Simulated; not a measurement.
# CaMn2Bi2: parallel and opposed starts

A self-consistent run ends on one state, which hangs on the start. Several orders of CaMn2Bi2 are therefore started and their energies compared.

Program: an electronic-structure code. Level of theory: PBEsol; plane-wave spin-polarised DFT, collinear, PAW, self-consistent single point; PAW set soft_1. Results are calculated unless marked as measured.

**What experiment says.**

For CaMn2Bi2, trigonal CaAl2Si2-type (bulk crystal), “Metallic behavior induced by potassium doping of the trigonal antiferromagnetic insulator EuMn2As2” (2016, arxiv:1606.03969) quotes earlier work: moment (ordered moment per Mn) 3.85 μB [literature value compiled in a comparison table].

### Step 1. The structure

The structure is trigonal, space group P-3m1 (No. 164). Conventional cell: a = 4.626 Å, b = 4.626 Å, c = 7.729 Å, α = 90.00°, β = 90.00°, γ = 120.00°. Nearest to Ca lie 6 Bi at 3.29 Å. Mn has 4 Bi at 2.86 to 2.87 Å nearest. Nearest to Bi lie 4 Mn at 2.86 to 2.87 Å and 3 Ca at 3.29 Å. Farther neighbours are not listed.

As a file:

```cif
data_structure
_symmetry_space_group_name_H-M 'P 1'
_symmetry_Int_Tables_number 1
_cell_length_a 4.6264
_cell_length_b 4.6264
_cell_length_c 7.7288
_cell_angle_alpha 90.000
_cell_angle_beta 90.000
_cell_angle_gamma 120.000
_cell_volume 143.26
loop_
_atom_site_label
_atom_site_type_symbol
_atom_site_fract_x
_atom_site_fract_y
_atom_site_fract_z
_atom_site_occupancy
Ca1 Ca 0.00000 0.00000 0.00000 1
Mn2 Mn 0.66667 0.33333 0.62074 1
Mn3 Mn 0.33333 0.66667 0.37927 1
Bi4 Bi 0.66667 0.33333 0.24881 1
Bi5 Bi 0.33333 0.66667 0.75119 1
```

### Step 2. Start 1: ferro ++

The first start has every moment pointing the same way.

The input, input.yaml:

```yaml
crystal:
  lattice:
    - [4.6263818529, 0.0, 0.0]
    - [-2.3131909265, 4.0065642123, 0.0]
    - [0.0, 0.0, 7.728792]
  atoms:
    - { symbol: Ca, position: [0.0, 0.0, 0.0] }
    - { symbol: Mn, position: [0.66666667, 0.33333333, 0.620735], spin: 3.5 }
    - { symbol: Mn, position: [0.33333333, 0.66666667, 0.379265], spin: 3.5 }
    - { symbol: Bi, position: [0.66666667, 0.33333333, 0.248809] }
    - { symbol: Bi, position: [0.33333333, 0.66666667, 0.751191] }
magnetization:
  spin_polarized: true
kpoints:
  mp_grid: { grid: [10, 10, 6] }
hamiltonian:
  xc: pbesol
  pseudopotentials: { kind: paw, paw: { folder: soft_1 }, xc_functional: pbe }
scf:
  occupations: { method: fermi_dirac, width: 0.1 }
  lower_state_search: "off"
checkpoint:
  write: ground.run
  compress: false
  write_wavefunctions: false
  write_every: 100000
```

Command:

```
dft run input.yaml --threads 4 --pin off --max-ram 8192MiB --backend cpu --events-out ev --progress --plain --runs-dir out
```

Numbers of over 12 decimals in the logs are rounded to 6 here.

Log:

```text
Engine: dft, aarch64-unknown-linux-gnu
Pseudopotentials: kind: paw
Pseudopotential: Ca, paw, valence charge 10, recommended cutoff 420 eV (normal), soft_1/Ca.paw
Pseudopotential: Mn, paw, valence charge 15, recommended cutoff 420 eV (normal), soft_1/Mn.paw
Pseudopotential: Bi, paw, valence charge 15, recommended cutoff 420 eV (normal), soft_1/Bi.paw
Functional definition: PBEsol
  exchange = pbesol_x
  correlation = pbesol_c
Crystal: 5 atoms, lattice volume = 143.260 Å³
Basis set: ecut = 420 eV, 2791 PW (Γ)
Bands: 47, of which v1, the nominal top of the filled ones, is band 35 counted from 1 (34 counted from 0)
Symmetry: 12 space group operations
Space group: P-3m1 (ITA 164), of the structure as read, at distance tolerance 5.2e-5 Å
Magnetic group: BNS 164.85 (UNI 1315), of the structure as read, at distance tolerance 5.2e-5 Å
k-points: 72 of 600
Non-local potential: Ca, projectors of the file, l = 0: 3, l = 1: 2, l = 2: 2
Non-local potential: Mn, projectors of the file, l = 0: 3, l = 1: 2, l = 2: 3, l = 3: 1
Non-local potential: Bi, projectors of the file, l = 0: 2, l = 1: 2, l = 2: 2, l = 3: 1
PAW form: soft (Blöchl's): semilocal exchange-correlation on the pseudo side does not see the compensation charge
PAW frozen core: Ca, regenerated for the run's functional, and the local potential with it (the file was generated under x = pbe(κ = 0.804, μ = 0.219515), c = pbe(β = 0.066725))
PAW frozen core: Mn, regenerated for the run's functional, and the local potential with it (the file was generated under x = pbe(κ = 0.804, μ = 0.219515), c = pbe(β = 0.066725))
PAW frozen core: Bi, regenerated for the run's functional, and the local potential with it (the file was generated under x = pbe(κ = 0.804, μ = 0.219515), c = pbe(β = 0.066725))
PAW one-centre angular grid: Ca, 110 points (default); XC on 64 Gauss nodes
PAW one-centre angular grid: Mn, 590 points (default); XC on 64 Gauss nodes
PAW one-centre angular grid: Bi, 590 points (default); XC on 64 Gauss nodes
Initial density: superposition of atomic densities (chi_scale 0.1, normalization cell, long waves kept (reshape's long-wave potential 0.06 eV rms))
Starting moments: Σ|m| = 7 μB on 2 of 5 sites
Initial wavefunctions: pseudopotential atomic-orbital guess
Functional: x = pbesol(κ = 0.804, μ = 0.123457), c = pbesol(β = 0.046)
SCF iter   1: F=—  HF=-34021.895884 eV  |F-HF|=—  |Δ(HF+E_count)|=         —  Δρ=5.90e-2 (↑5.62e-2 ↓5.90e-2)  dr2=2.27e1  dr2_m=4.34e-2  M=6.172 μB ∫|m|=6.825 μB  β_m=0.30  ethr=3.10e-3  ⟨swp⟩=9.5  Hψ=30970  notcnv=0
preconditioner: auto → Kerker (q_TF=auto, 2.421 Å⁻¹)  [metal: Δε(μ)=0.001 eV  Ē_g=12.509 eV  σ=0.100 eV  W_gap=0.00  n_scr=34 (ndim 8)  ℏωp=21.0 eV  f_vac=0.005  D(μ)=7.58/eV (n_scr^D=66)]
spin=Collinear: Kerker preconditioning applied to the charge; magnetization (m = ρ↑ − ρ↓) channel mixes plain (no charge-response kernel on spin).
SCF iter   2: F=—  HF=-34020.109199 eV  |F-HF|=—  |Δ(HF+E_count)|=    1.79e0  Δρ=4.40e-2 (↑1.81e-2 ↓4.40e-2)  dr2=5.61e0  dr2_m=8.70e-1  M=8.455 μB ∫|m|=8.624 μB  β_m=0.30  ethr=3.10e-3  ⟨swp⟩=2.9  Hψ=15546  notcnv=0  defer=72
Mixer restart at iter 2: flushing history
spin-set hold released at iteration 2 (the charge has settled, or the pull on large starting moments outlasts its swing): the magnetisation degrees of freedom join the quasi-Newton model from the next iteration; the mixer history was flushed
SCF iter   3: F=—  HF=-34019.572774 eV  |F-HF|=—  |Δ(HF+E_count)|=   5.36e-1  Δρ=2.44e-2 (↑2.44e-2 ↓1.60e-2)  dr2=1.07e0  dr2_m=4.44e-1  M=8.211 μB ∫|m|=8.426 μB  β_m=0.37  ethr=3.10e-3  ⟨swp⟩=2.9  Hψ=11350  notcnv=0
SCF iter   4: F=—  HF=-34019.496000 eV  |F-HF|=—  |Δ(HF+E_count)|=   7.68e-2  Δρ=2.06e-2 (↑1.45e-2 ↓2.06e-2)  dr2=7.20e-1  dr2_m=3.63e-1  M=8.697 μB ∫|m|=8.847 μB  β_m=0.36  ethr=1.53e-3  ⟨swp⟩=2.3  Hψ=8733  notcnv=0
SCF iter   5: F=—  HF=-34019.513761 eV  |F-HF|=—  |Δ(HF+E_count)|=   1.78e-2  Δρ=1.01e-2 (↑6.65e-3 ↓1.01e-2)  dr2=2.77e-1  dr2_m=8.23e-2  M=9.003 μB ∫|m|=9.126 μB  β_m=0.63  ethr=1.03e-3  ⟨swp⟩=2.8  Hψ=9220  notcnv=0  defer=36
SCF iter   6: F=—  HF=-34019.505489 eV  |F-HF|=—  |Δ(HF+E_count)|=   8.27e-3  Δρ=2.73e-3 (↑2.73e-3 ↓1.64e-3)  dr2=7.98e-2  dr2_m=7.77e-4  M=9.175 μB ∫|m|=9.293 μB  β_m=0.61  ethr=3.96e-4  ⟨swp⟩=2.4  Hψ=9304  notcnv=0  defer=46
SCF iter   7: F=—  HF=-34019.500197 eV  |F-HF|=—  |Δ(HF+E_count)|=   5.29e-3  Δρ=6.85e-4 (↑6.18e-4 ↓6.85e-4)  dr2=1.48e-2  dr2_m=2.04e-5  M=9.073 μB ∫|m|=9.202 μB  β_m=0.75  ethr=1.14e-4  ⟨swp⟩=1.1  Hψ=6752  notcnv=0  defer=46
SCF iter   8: F=—  HF=-34019.498286 eV  |F-HF|=—  |Δ(HF+E_count)|=   1.91e-3  Δρ=5.94e-4 (↑3.13e-4 ↓5.94e-4)  dr2=1.02e-3  dr2_m=2.02e-4  M=9.035 μB ∫|m|=9.171 μB  β_m=0.87  ethr=2.11e-5  ⟨swp⟩=2.0  Hψ=7358  notcnv=0  defer=46
SCF iter   9: F=—  HF=-34019.498352 eV  |F-HF|=—  |Δ(HF+E_count)|=   6.64e-5  Δρ=3.49e-4 (↑1.07e-4 ↓3.49e-4)  dr2=3.22e-4  dr2_m=3.50e-5  M=9.041 μB ∫|m|=9.176 μB  β_m=0.94  ethr=1.45e-6  ⟨swp⟩=2.0  Hψ=8251  notcnv=0  defer=47
SCF iter  10: F=—  HF=-34019.498351 eV  |F-HF|=—  |Δ(HF+E_count)|=   9.67e-7  Δρ=8.10e-5 (↑6.97e-5 ↓8.10e-5)  dr2=2.33e-5  dr2_m=5.78e-6  M=9.037 μB ∫|m|=9.173 μB  β_m=0.97  ethr=4.60e-7  ⟨swp⟩=1.9  Hψ=7402  notcnv=0  defer=48
SCF iter  11: F=—  HF=-34019.498362 eV  |F-HF|=—  |Δ(HF+E_count)|=   1.03e-5  Δρ=3.01e-5 (↑2.65e-5 ↓3.01e-5)  dr2=2.74e-6  dr2_m=8.26e-7  M=9.038 μB ∫|m|=9.174 μB  β_m=0.98  ethr=3.33e-8  ⟨swp⟩=2.0  Hψ=8256  notcnv=0  defer=48
SCF iter  12: F=—  HF=-34019.498362 eV  |F-HF|=—  |Δ(HF+E_count)|=   8.37e-7  Δρ=1.75e-5 (↑4.58e-6 ↓1.75e-5)  dr2=8.33e-7  dr2_m=1.00e-7  M=9.039 μB ∫|m|=9.175 μB  β_m=0.99  ethr=3.92e-9  ⟨swp⟩=2.0  Hψ=8547  notcnv=0  defer=48
SCF iter  13: F=-34019.498362 eV  HF=-34019.498362 eV  |F-HF|=1.16e-8  |Δ(HF+E_count)|=   4.58e-8  Δρ=1.59e-6 (↑1.59e-6 ↓1.15e-6)  dr2=1.96e-8  dr2_m=5.40e-10  M=9.039 μB ∫|m|=9.174 μB  ethr=1.43e-10  ⟨swp⟩=1.4  Hψ=15677  notcnv=0
SCF 1 converged in 13 iterations: F = -34019.498362 eV  dr2 = 1.96e-8
  greatest PAW one-centre occupation: 1.000 electrons in one spin orbital (limit 2), on the Mn atom at site 2 (counted from 0), in its partial waves of l = 0
SCF converged after 13 iterations
Magnetization: 9.0387 μB (39.5193 up, 30.4807 down)
Absolute magnetization: 9.1850 μB (∫|ρ↑−ρ↓|, with the PAW one-centre terms)
Spin contamination: 0.1812 ħ² per cell (⟨S²⟩ above its minimum at these occupations)
Per-site moments (μB) at R_I (Å): [(0.061541, 1.357643), (4.144219, 1.177691), (4.144219, 1.177691), (-0.014968, 1.177691), (-0.014968, 1.177691)]
Free energy (F): -34019.498362 eV
Harris-Foulkes:  -34019.498362 eV  (|F-HF|=1.16e-8)
Internal energy: -34019.360601 eV  (E = F + TS)
E sigma→0 (E₀):  -34019.429481 eV
Entropy (-TS):   -0.137762 eV (-27.552 meV/atom)
Fermi energy:    9.042513 eV
--- Per-component energies (eV) ---
  E_band       = -1023.043112
  E_kinetic    = 1391.432666
  E_local      = -9454.511050  (includes V_loc(G=0)·N_el)
  E_nonlocal   = 1846.581474
  E_hartree    = 3631.481429
  E_xc         = -634.860785
  E_vxc        = -686.464388  (∫ρ·V_xc dr)
  E_paw        = -24472.503319  (= ΣΔE_a)
  E_vpaw       = -1383.047608  (= ΣTr[D̂ρ^β])
  E_aug_tail   = 0.000607  (compensation charges beyond the density's cutoff)
  E_ewald      = -6327.619307
  E_core_change = 0.637684  (= ΣΔE_core)
  E_smearing   = -0.137762  (= −TS)
  E_closure    = -0.000000  (closes the sum)
  Σ components = -34019.498362   (vs F -34019.498362, Δ=0.00e0)
```

Elapsed: 19 s, on 4 threads of Arm Neoverse V2, shared host; peak memory 0.88 GiB.

The column dr2 measures how far the density is from self-consistency, as an energy; F and HF (Harris–Foulkes) agree once it is small.

Site moment by atom:

```tsv
atom	site moment (μB)
Ca1	0.06
Mn2	4.14
Mn3	4.14
Bi4	-0.01
Bi5	-0.01
```

The run ends ferromagnetic, with moments up to 4.14 μB.

### Step 3. Start 2: antiferro +−

Opposed moments come next; the k mesh has the same density, so that energies compare.

Changes to input.yaml since step 2:

```diff
@@ -8,3 +8,3 @@
     - { symbol: Mn, position: [0.66666667, 0.33333333, 0.620735], spin: 3.5 }
-    - { symbol: Mn, position: [0.33333333, 0.66666667, 0.379265], spin: 3.5 }
+    - { symbol: Mn, position: [0.33333333, 0.66666667, 0.379265], spin: -3.5 }
     - { symbol: Bi, position: [0.66666667, 0.33333333, 0.248809] }
```

Log:

```text
[...]
Crystal: 5 atoms, lattice volume = 143.260 Å³
Basis set: ecut = 420 eV, 2791 PW (Γ)
Bands: 47, of which v1, the nominal top of the filled ones, is band 35 counted from 1 (34 counted from 0)
Symmetry: 6 space group operations
[...]
k-points: 72 of 600 (time reversal used)
[...]
Starting moments: Σ|m| = 7 μB on 2 of 5 sites
Starting magnetic order: antiferromagnet; an inversion exchanges its spin sublattices: spin-degenerate at every k-point
[...]
SCF iter   1: F=—  HF=-34022.033231 eV  |F-HF|=—  |Δ(HF+E_count)|=         —  Δρ=5.40e-2 (↑5.40e-2 ↓5.40e-2)  dr2=1.95e1  dr2_m=4.78e-2  M=0.000 μB ∫|m|=7.035 μB  β_m=0.30  ethr=3.10e-3  ⟨swp⟩=9.4  Hψ=31604  notcnv=0
[...]
SCF iter  14: F=-34019.941590 eV  HF=-34019.941590 eV  |F-HF|=4.61e-8  |Δ(HF+E_count)|=   1.38e-7  Δρ=2.46e-6 (↑1.99e-6 ↓2.46e-6)  dr2=6.68e-8  dr2_m=8.79e-10  M=0.000 μB ∫|m|=8.984 μB  ethr=1.43e-10  ⟨swp⟩=1.6  Hψ=15510  notcnv=0
SCF 1 converged in 14 iterations: F = -34019.941590 eV  dr2 = 6.68e-8
[...]
SCF converged after 14 iterations
Magnetization: 0.0000 μB (35.0000 up, 35.0000 down)
Absolute magnetization: 8.9932 μB (∫|ρ↑−ρ↓|, with the PAW one-centre terms)
[...]
Per-site moments (μB) at R_I (Å): [(-5.147527424000411e-7, 1.357643), (4.096419, 1.177691), (-4.096413, 1.177691), (0.00131365, 1.177691), (-0.00131525, 1.177691)]
Free energy (F): -34019.941590 eV
[...]
Internal energy: -34019.905993 eV  (E = F + TS)
E sigma→0 (E₀):  -34019.923791 eV
Entropy (-TS):   -0.035598 eV (-7.120 meV/atom)
Fermi energy:    9.125787 eV
[...]
```

Run time: 29 s. Hardware: 4 threads; peak memory 0.89 GiB; 1.9 min of CPU time.

Site moment by atom:

```tsv
atom	site moment (μB)
Ca1	0.00
Mn2	4.10
Mn3	-4.10
Bi4	0.00
Bi5	0.00
```

The run ends antiferromagnetic, with moments up to 4.10 μB, 88.6 meV an atom below the first run in free energy.

### Step 4. Run 3 (antiferro q=(0,0,1/2) +−+−)

Wavevectors q are in fractions of the reciprocal vectors of the first cell as typed.

The cell is doubled to 10 atoms to hold this order.

input.yaml, the sections that differ from step 3:

```yaml
crystal:
  lattice:
    - [4.6263818529, 0.0, 0.0]
    - [-2.3131909265, 4.0065642123, 0.0]
    - [0.0, 0.0, 15.457584]
  atoms:
    - { symbol: Ca, position: [0.0, 0.0, 0.0] }
    - { symbol: Ca, position: [0.0, 0.0, 0.5] }
    - { symbol: Mn, position: [0.66666667, 0.33333333, 0.3103675], spin: 3.5 }
    - { symbol: Mn, position: [0.66666667, 0.33333333, 0.8103675], spin: -3.5 }
    - { symbol: Mn, position: [0.33333333, 0.66666667, 0.1896325], spin: 3.5 }
    - { symbol: Mn, position: [0.33333333, 0.66666667, 0.6896325], spin: -3.5 }
    - { symbol: Bi, position: [0.66666667, 0.33333333, 0.1244045] }
    - { symbol: Bi, position: [0.66666667, 0.33333333, 0.6244045] }
    - { symbol: Bi, position: [0.33333333, 0.66666667, 0.3755955] }
    - { symbol: Bi, position: [0.33333333, 0.66666667, 0.8755955] }
kpoints:
  mp_grid: { grid: [10, 10, 3] }
# magnetization, hamiltonian, scf, checkpoint: as in step 3
```

Log:

```text
[...]
Crystal: 10 atoms, lattice volume = 286.520 Å³
Basis set: ecut = 420 eV, 5613 PW (Γ)
Bands: 93, of which v1, the nominal top of the filled ones, is band 70 counted from 1 (69 counted from 0)
Symmetry: 12 space group operations
[...]
k-points: 36 of 300
[...]
Starting moments: Σ|m| = 14 μB on 4 of 10 sites
[...]
Free energy (F): -68039.048469 eV
[...]
Internal energy: -68038.790528 eV  (E = F + TS)
E sigma→0 (E₀):  -68038.919499 eV
Entropy (-TS):   -0.257941 eV (-25.794 meV/atom)
Fermi energy:    9.040523 eV
[...]
[key lines of the parts left out:]
SCF converged after 13 iterations
Magnetization: 0.0000 μB (70.0000 up, 70.0000 down)
```

Elapsed: 17 s, on 4 threads; peak memory 1.5 GiB.

Site moment by atom:

```tsv
atom	site moment (μB)
Ca1	0.00
Ca2	0.00
Mn3	4.13
Mn4	-4.13
Mn5	4.13
Mn6	-4.13
Bi7	-0.02
Bi8	0.02
Bi9	-0.02
Bi10	0.02
```

The run ends antiferromagnetic, with moments up to 4.13 μB, 5.17 meV an atom below the first run in free energy.

### Step 5. Order 4, typed as antiferro q=(0,0,1/2) +−−+

The density is converged from the given moments; the state reached depends on that start.

This order needs a doubled cell of 10 atoms.

Changes to input.yaml since step 4:

```diff
@@ -10,4 +10,4 @@
     - { symbol: Mn, position: [0.66666667, 0.33333333, 0.8103675], spin: -3.5 }
-    - { symbol: Mn, position: [0.33333333, 0.66666667, 0.1896325], spin: 3.5 }
-    - { symbol: Mn, position: [0.33333333, 0.66666667, 0.6896325], spin: -3.5 }
+    - { symbol: Mn, position: [0.33333333, 0.66666667, 0.1896325], spin: -3.5 }
+    - { symbol: Mn, position: [0.33333333, 0.66666667, 0.6896325], spin: 3.5 }
     - { symbol: Bi, position: [0.66666667, 0.33333333, 0.1244045] }
```

Log:

```text
[...]
Crystal: 10 atoms, lattice volume = 286.520 Å³
Basis set: ecut = 420 eV, 5613 PW (Γ)
Bands: 93, of which v1, the nominal top of the filled ones, is band 70 counted from 1 (69 counted from 0)
Symmetry: 12 space group operations
[...]
k-points: 36 of 300
[...]
Starting moments: Σ|m| = 14 μB on 4 of 10 sites
[...]
Free energy (F): -68039.853929 eV
[...]
Internal energy: -68039.775678 eV  (E = F + TS)
E sigma→0 (E₀):  -68039.814803 eV
Entropy (-TS):   -0.078251 eV (-7.825 meV/atom)
Fermi energy:    9.104771 eV
[...]
[key lines of the parts left out:]
SCF converged after 13 iterations
Magnetization: 0.0000 μB (70.0000 up, 70.0000 down)
```

The job ended after 19 s (4 threads; peak memory 1.6 GiB).

The run ends antiferromagnetic, with moments up to 4.10 μB, 85.7 meV an atom below the first run in free energy.

### Step 6. Order 5, typed as antiferro q=(0,1/2,0) +−+−

A self-consistent run from these starting moments shows which magnetic state they lead to.

This order needs a doubled cell of 10 atoms.

This run holds the same structure in another cell (b 4.626 → 9.253 Å, c 15.458 → 7.729 Å).

input.yaml, the sections that differ from step 5:

```yaml
crystal:
  lattice:
    - [4.6263818529, 0.0, 0.0]
    - [-4.626381853, 8.0131284246, 0.0]
    - [0.0, 0.0, 7.728792]
  atoms:
    - { symbol: Ca, position: [0.0, 0.0, 0.0] }
    - { symbol: Ca, position: [0.0, 0.5, 0.0] }
    - { symbol: Mn, position: [0.66666667, 0.166666665, 0.620735], spin: 3.5 }
    - { symbol: Mn, position: [0.66666667, 0.666666665, 0.620735], spin: -3.5 }
    - { symbol: Mn, position: [0.33333333, 0.333333335, 0.379265], spin: 3.5 }
    - { symbol: Mn, position: [0.33333333, 0.833333335, 0.379265], spin: -3.5 }
    - { symbol: Bi, position: [0.66666667, 0.166666665, 0.248809] }
    - { symbol: Bi, position: [0.66666667, 0.666666665, 0.248809] }
    - { symbol: Bi, position: [0.33333333, 0.333333335, 0.751191] }
    - { symbol: Bi, position: [0.33333333, 0.833333335, 0.751191] }
kpoints:
  mp_grid: { grid: [10, 5, 6] }
# magnetization, hamiltonian, scf, checkpoint: as in step 5
```

Log:

```text
[...]
Crystal: 10 atoms, lattice volume = 286.520 Å³
Basis set: ecut = 420 eV, 5585 PW (Γ)
Bands: 93, of which v1, the nominal top of the filled ones, is band 70 counted from 1 (69 counted from 0)
Symmetry: 4 space group operations
[...]
k-points: 96 of 300
[...]
Starting moments: Σ|m| = 14 μB on 4 of 10 sites
[...]
Free energy (F): -68039.511962 eV
[...]
Internal energy: -68039.420747 eV  (E = F + TS)
E sigma→0 (E₀):  -68039.466354 eV
Entropy (-TS):   -0.091215 eV (-9.121 meV/atom)
Fermi energy:    8.992580 eV
[...]
[key lines of the parts left out:]
SCF converged after 13 iterations
Magnetization: 0.0000 μB (70.0000 up, 70.0000 down)
```

Run time: 50 s. Hardware: 4 threads; peak memory 2.8 GiB; 3.3 min of CPU time.

The run ends antiferromagnetic, with moments up to 4.10 μB, 51.5 meV an atom below the first run in free energy.

### Step 7. Energies of the orders

Lowest of the starts tried; no proof of the ground state. Ranking, by row:

```tsv
typed order	final state	order kept	energy over the lowest (meV an atom)	energy (meV a magnetic atom)	largest moment (μB)	net moment (μB a cell)	atoms
antiferro +-	antiferromagnetic	yes	0	0	4.096	0	5
antiferro q=(0,0,1/2) +--+	antiferromagnetic	yes	2.925	7.313	4.101	0	10
antiferro q=(0,1/2,0) +-+-	antiferromagnetic	yes	37.12	92.81	4.097	0	10
antiferro q=(0,0,1/2) +-+-	antiferromagnetic	yes	83.47	208.7	4.127	0	10
ferro ++	ferromagnetic	yes	88.65	221.6	4.144	9.039	5
```

### Step 8. Do the couplings give these energies?

Couplings from a run on the lowest state (constrained moments), the nearest shells, then any above a tenth of the largest J:

```tsv
pair	distance (Å)	mean J (meV)	range within the shell (meV)
Mn–Mn	3.26	-29.2	0
Mn–Mn	4.63	-6.60	0
Mn–Mn	5.66	-1.23	0
Mn–Mn	6.44	-0.293	0
Mn–Mn	7.31	0.547	0
Mn–Mn	7.73	-0.300	0
Mn–Mn	7.93	-1.55	0
Mn–Mn	8.01	0.384	0
```

With E = −Σ J e·e over ordered pairs, summed pair by pair out to 11.79 Å, the orders cost (meV a magnetic atom):

```tsv
typed order	self-consistent	from the couplings
antiferro +-	0.0	0.0
antiferro q=(0,0,1/2) +--+	7.3	7.7
antiferro q=(0,1/2,0) +-+-	92.8	62.0
antiferro q=(0,0,1/2) +-+-	208.7	168.4
ferro ++	221.6	190.0
```

### Step 9. Summary of results

- lowest state found: antiferromagnetic (typed antiferro +−)
- largest site moment in that state: 4.10 μB
- net moment a cell in that state: 0 μB
- next state: antiferromagnetic, 7.31 meV a magnetic atom higher

What this shows: Of the runs that finished, the antiferromagnetic state from the start «antiferro +−» lies lowest, with moments up to 4.10 μB, 7.3 meV a magnetic atom below the next, another antiferromagnetic state. The moments on Mn change by no more than 2 % between the orders, so they keep their size. The couplings rank the orders as the self-consistent runs do; the largest miss is 40.3 meV, on an order at 209 meV.

What this leaves open: Only free energies at a smearing of 0.1 eV are compared; with states at the Fermi level the differences shift at zero width. Only 5 distinct collinear end states were compared; further patterns, canted and longer-period orders are not in the ranking. Computed site moments are spin alone, inside a sphere; measured ones hold the orbital part as well. The cell is a computed entry of a database, at its computed volume; whether it is the phase that this substance takes at low temperature was not checked, so the results belong to this structure alone. The program's own search for lower states was off in the run that this rests on.

Comparison with the measured values:

```
        quantity  measured         PBEsol
moment (Mn) (μB)      3.85  4.10 (+6.4 %)
```

Measured values from arxiv:1606.03969 (2016).

How well it matches: The moment is off by +6.4 %. No cell relaxation is part of this session.

[Logs and program files are shortened in this print: banners, set-up blocks, solver, clock and traceback lines can be left out without a mark of their own.]

[Logs are printed without paths, hosts, clocks, repeated set-up lines and the standing remarks that a program may print on its own settings, such as how far it seeks lower states.]

[Hosts, paths, dates, database ids (printed as entryN), source tags and the programs' standing remarks are cut or masked in the printed files.]

[Where a cell is said to come from a database of computed structures, the database is the Materials Project.]
